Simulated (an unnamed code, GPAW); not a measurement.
# Te2Pt: what the settings do to the optical spectrum, part 2 of 2

Aim: to see which settings the spectrum of Te2Pt depends on. The cell is first relaxed with the unnamed code.

GPAW 26.7.0; DFT, RPBE, plane-wave PAW (GPAW data sets), scalar-relativistic, RPA, optical limit.

So far. Step 6 (Scissors of 0.5 eV): The static polarisability goes from 10.2 to 8.18 Å and the strongest peak goes from 5.21 to 5.70 eV. Step 7 (Fewer bands): The static polarisability goes from 10.2 to 9.91 Å.

**8. A changed input**

In this try the input is made faulty on purpose, to show what that does.

Input file df.py:

```python
from gpaw.response.df import DielectricFunction

df = DielectricFunction('full.gpw', frequencies={'type': 'nonlinear', 'domega0': 0.03, 'omega2': 8},
                        ecut=1,
                        eta=0.1,
                        nbands=33,
                        truncation='2D',
                        txt='df.txt')
for direction in ['x']:
    df.get_polarizability(xc='RPA', direction=direction, filename=f'df_{direction}.csv')
```

Started as:

```bash
> OMP_NUM_THREADS=1 python df.py
```

Numbers of over 12 decimals in the logs are rounded to 6 here.

The program printed:

```text
Using integrator: PointIntegrator
NonLinearFrequencyDescriptor(from 0.000 to 65.392 eV, 498 points)
Nonperiodic BCs:  [False False  True]
Using integrator: PointIntegrator
NonLinearFrequencyDescriptor(from 0.000 to 65.392 eV, 498 points)
Nonperiodic BCs:  [False False  True]

Calculating chi0 body with:
    Ground state adapter containing:
    Number of spins: 1
    Number of kpoints: 324
    Number of irreducible kpoints: 164
    Number of completely occupied states: 14
    Number of partially occupied states: 14

    Linear response parametrization:
    q_c: [0.0, 0.0, 0.0]
    Number of frequency points: 498
    Planewave cutoff: 1.0
    Number of bands: 33
    Number of planewaves: 3
    Broadening (eta): 0.1

Integrating chi0 body.

Symmetries of q_c:
    Direct symmetries (Uq -> q): 1
    Indirect symmetries (TUq -> q): 1
In total 2 allowed symmetries.

164 groups of equivalent kpoints. 49.382716% reduction.

Integral kind: spectral function

Calculating chi0 optical extensions with:
    Ground state adapter containing:
    Number of spins: 1
    Number of kpoints: 324
    Number of irreducible kpoints: 164
    Number of completely occupied states: 14
    Number of partially occupied states: 14

    Linear response parametrization:
    Number of frequency points: 498
    Planewave cutoff: 1.0
    Number of bands: 33
    Number of planewaves: 3
    Broadening (eta): 0.1
Integrating chi0 head and wings.

Symmetries of q_c:
    Direct symmetries (Uq -> q): 1
    Indirect symmetries (TUq -> q): 1
In total 2 allowed symmetries.

164 groups of equivalent kpoints. 49.382716% reduction.

Integral kind: spectral function wings
```

The run finished. A setting was moved off its sound value on purpose, so it serves as a test and not as the result.

The fault put into the input: a local-field cutoff so low that hardly any G vector is left.

The cure is to go back to the base run's input.

The static polarisability goes from 10.2 to 11.8 Å and the strongest peak goes from 5.21 to 5.17 eV.

The absorbance of the free sheet has structure finer than the step of the table below, so its rows give means over 0.2 eV, whole bins alone (the curve runs from 0 to 9.09 eV). Peaks (eV: height): sound run 1.45: 11.6, 2.24: 10.4, 3.38: 10.9, 5.22: 16.5, 8.83: 7.12; this run 1.45: 13.7, 2.24: 12.3, 3.34: 10.6, 5.17: 17.5, 8.83: 8.69.

The runs together. Table of absorbance of the free sheet by photon energy; means over each step:

| photon energy (eV) | sound run (%) | this run (%) |
| --- | --- | --- |
| 0.2 | 0.0232 | 0.0278 |
| 0.4 | 0.102 | 0.123 |
| 0.6 | 0.316 | 0.380 |
| 0.8 | 1.09 | 1.30 |
| 1.0 | 4.51 | 5.38 |
| 1.2 | 8.57 | 10.1 |
| 1.4 | 10.9 | 12.9 |
| 1.6 | 9.85 | 11.6 |
| 1.8 | 10.3 | 12.2 |
| 2.0 | 8.00 | 9.68 |
| 2.2 | 9.67 | 11.7 |
| 2.4 | 9.38 | 10.7 |
| 2.6 | 9.64 | 11.0 |
| 2.8 | 9.08 | 9.49 |
| 3.0 | 8.19 | 8.82 |
| 3.2 | 8.66 | 9.12 |
| 3.4 | 10.2 | 9.60 |
| 3.6 | 7.40 | 6.42 |
| 3.8 | 5.98 | 5.49 |
| 4.0 | 5.41 | 5.18 |
| 4.2 | 5.51 | 5.53 |
| 4.4 | 7.20 | 7.60 |
| 4.6 | 10.1 | 10.6 |
| 4.8 | 11.0 | 12.1 |
| 5.0 | 14.1 | 15.8 |
| 5.2 | 16.2 | 17.0 |
| 5.4 | 15.6 | 15.6 |
| 5.6 | 14.9 | 14.0 |
| 5.8 | 14.3 | 12.9 |
| 6.0 | 12.3 | 10.7 |
| 6.2 | 10.2 | 8.91 |
| 6.4 | 8.09 | 7.15 |
| 6.6 | 6.06 | 5.83 |
| 6.8 | 6.25 | 6.28 |
| 7.0 | 5.55 | 5.74 |
| 7.2 | 5.22 | 5.39 |
| 7.4 | 4.39 | 4.66 |
| 7.6 | 4.31 | 4.95 |
| 7.8 | 4.28 | 5.04 |
| 8.0 | 4.57 | 5.62 |
| 8.2 | 5.16 | 6.54 |
| 8.4 | 5.78 | 7.38 |
| 8.6 | 6.11 | 7.86 |
| 8.8 | 6.91 | 8.53 |

**9. Local-field cutoff, 15 eV**

Local fields come from the short-wavelength part of the response; the cutoff sets how many plane waves describe it.

Input file df.py:

```python
from gpaw.response.df import DielectricFunction

df = DielectricFunction('full.gpw', frequencies={'type': 'nonlinear', 'domega0': 0.03, 'omega2': 8},
                        ecut=15,
                        eta=0.1,
                        nbands=33,
                        truncation='2D',
                        txt='df.txt')
for direction in ['z']:
    df.get_polarizability(xc='RPA', direction=direction, filename=f'df_{direction}.csv')
```

Started as:

```bash
> OMP_NUM_THREADS=1 python df.py
```

The program printed:

```text
Using integrator: PointIntegrator
NonLinearFrequencyDescriptor(from 0.000 to 65.392 eV, 498 points)
Nonperiodic BCs:  [False False  True]
Using integrator: PointIntegrator
NonLinearFrequencyDescriptor(from 0.000 to 65.392 eV, 498 points)
Nonperiodic BCs:  [False False  True]

Calculating chi0 body with:
    Ground state adapter containing:
    Number of spins: 1
    Number of kpoints: 324
    Number of irreducible kpoints: 164
    Number of completely occupied states: 14
    Number of partially occupied states: 14

    Linear response parametrization:
    q_c: [0.0, 0.0, 0.0]
[...]
Calculating chi0 optical extensions with:
    Ground state adapter containing:
    Number of spins: 1
    Number of kpoints: 324
    Number of irreducible kpoints: 164
    Number of completely occupied states: 14
    Number of partially occupied states: 14

    Linear response parametrization:
    Number of frequency points: 498
    Planewave cutoff: 15.0
    Number of bands: 33
    Number of planewaves: 41
    Broadening (eta): 0.1
Integrating chi0 head and wings.

Symmetries of q_c:
    Direct symmetries (Uq -> q): 1
    Indirect symmetries (TUq -> q): 1
In total 2 allowed symmetries.

164 groups of equivalent kpoints. 49.382716% reduction.

Integral kind: spectral function wings
```

The local-field cutoff is low, so local fields may not be converged.

The Im polarisability per area has structure finer than the step of the table below, so its rows give means over 0.25 eV, whole bins alone (the curve runs from 0 to 9.09 eV). Peaks (eV: height): base run 3.510: 0.0629, 4.654: 0.167, 5.969: 0.135, 7.496: 0.132; local-field cutoff, 15 eV 4.654: 0.164, 5.969: 0.130, 7.496: 0.141.

The runs together. The Im polarisability per area by photon energy; means over each step:

| photon energy (eV) | base run (Å) | local-field cutoff, 15 eV (Å) |
| --- | --- | --- |
| 0.25 | 3.0e-4 | 3.1e-4 |
| 0.50 | 6.4e-4 | 6.4e-4 |
| 0.75 | 0.00106 | 0.00107 |
| 1.00 | 0.00175 | 0.00179 |
| 1.25 | 0.00341 | 0.00353 |
| 1.50 | 0.00756 | 0.00787 |
| 1.75 | 0.0171 | 0.0179 |
| 2.00 | 0.0256 | 0.0268 |
| 2.25 | 0.0358 | 0.0363 |
| 2.50 | 0.0257 | 0.0253 |
| 2.75 | 0.0266 | 0.0268 |
| 3.00 | 0.0294 | 0.0303 |
| 3.25 | 0.0380 | 0.0389 |
| 3.50 | 0.0554 | 0.0537 |
| 3.75 | 0.0466 | 0.0458 |
| 4.00 | 0.0432 | 0.0432 |
| 4.25 | 0.0568 | 0.0578 |
| 4.50 | 0.135 | 0.136 |
| 4.75 | 0.140 | 0.137 |
| 5.00 | 0.106 | 0.103 |
| 5.25 | 0.0886 | 0.0876 |
| 5.50 | 0.0936 | 0.0931 |
| 5.75 | 0.106 | 0.104 |
| 6.00 | 0.129 | 0.125 |
| 6.25 | 0.127 | 0.124 |
| 6.50 | 0.117 | 0.117 |
| 6.75 | 0.114 | 0.112 |
| 7.00 | 0.110 | 0.114 |
| 7.25 | 0.118 | 0.124 |
| 7.50 | 0.128 | 0.136 |
| 7.75 | 0.122 | 0.115 |
| 8.00 | 0.114 | 0.102 |
| 8.25 | 0.111 | 0.103 |
| 8.50 | 0.150 | 0.133 |
| 8.75 | 0.149 | 0.131 |

**10. Result**

Missteps, static runs and runs along another axis are left out of this table.

Results by setting:

| no. | run | static polarisability along x (Å) |
| --- | --- | --- |
| 1 | dielectric function, RPA | 10.23 |
| 2 | scissors of 0.5 eV | 8.175 |
| 3 | fewer bands | 9.909 |

**11. Outcome**

- static polarisability along x: 10.2 Å
- strongest absorbance peak: 5.21 eV
- peak absorbance: 16.5 %

**Reading.** The static polarisability, missteps apart, moves most in “scissors of 0.5 eV” (-20 %) and “fewer bands” (-3 %). In the base run the highest peak of the absorbance is 16.5 % of normally incident light, at 5.21 eV (E ∥ x, up to 9 eV). Across the runs of step 10 the static polarisability along x runs from 8.18 Å (scissors of 0.5 eV) to 10.2 Å (dielectric function, RPA). Excitons and phonon-assisted transitions are missing; RPBE gaps are as a rule too small, which pulls the onset down and the polarisability up. Spin-orbit coupling is left out although heavy atoms are present. The sum runs over mesh points, so small or evenly spaced maxima can still be ripples of the mesh. The curves end at 9 eV, about where the summed bands run out. GPAW gives the polarisability directly, with the Coulomb interaction cut off across the sheet. In this version of GPAW the matrix elements of the optical limit are incomplete, which can lower ε − 1 by up to a tenth where first-row anions or d states rule, and shift it by more in d metals.

[Machine, clock and banner lines and Python warnings are left out of the logs.]

[Logs are printed without paths, hosts, clocks, repeated set-up lines and the standing remarks that a program may print on its own settings, such as how far it seeks lower states.]

[Hosts, paths, dates, database ids (printed as entryN), source tags and the programs' standing remarks are cut or masked in the printed files.]
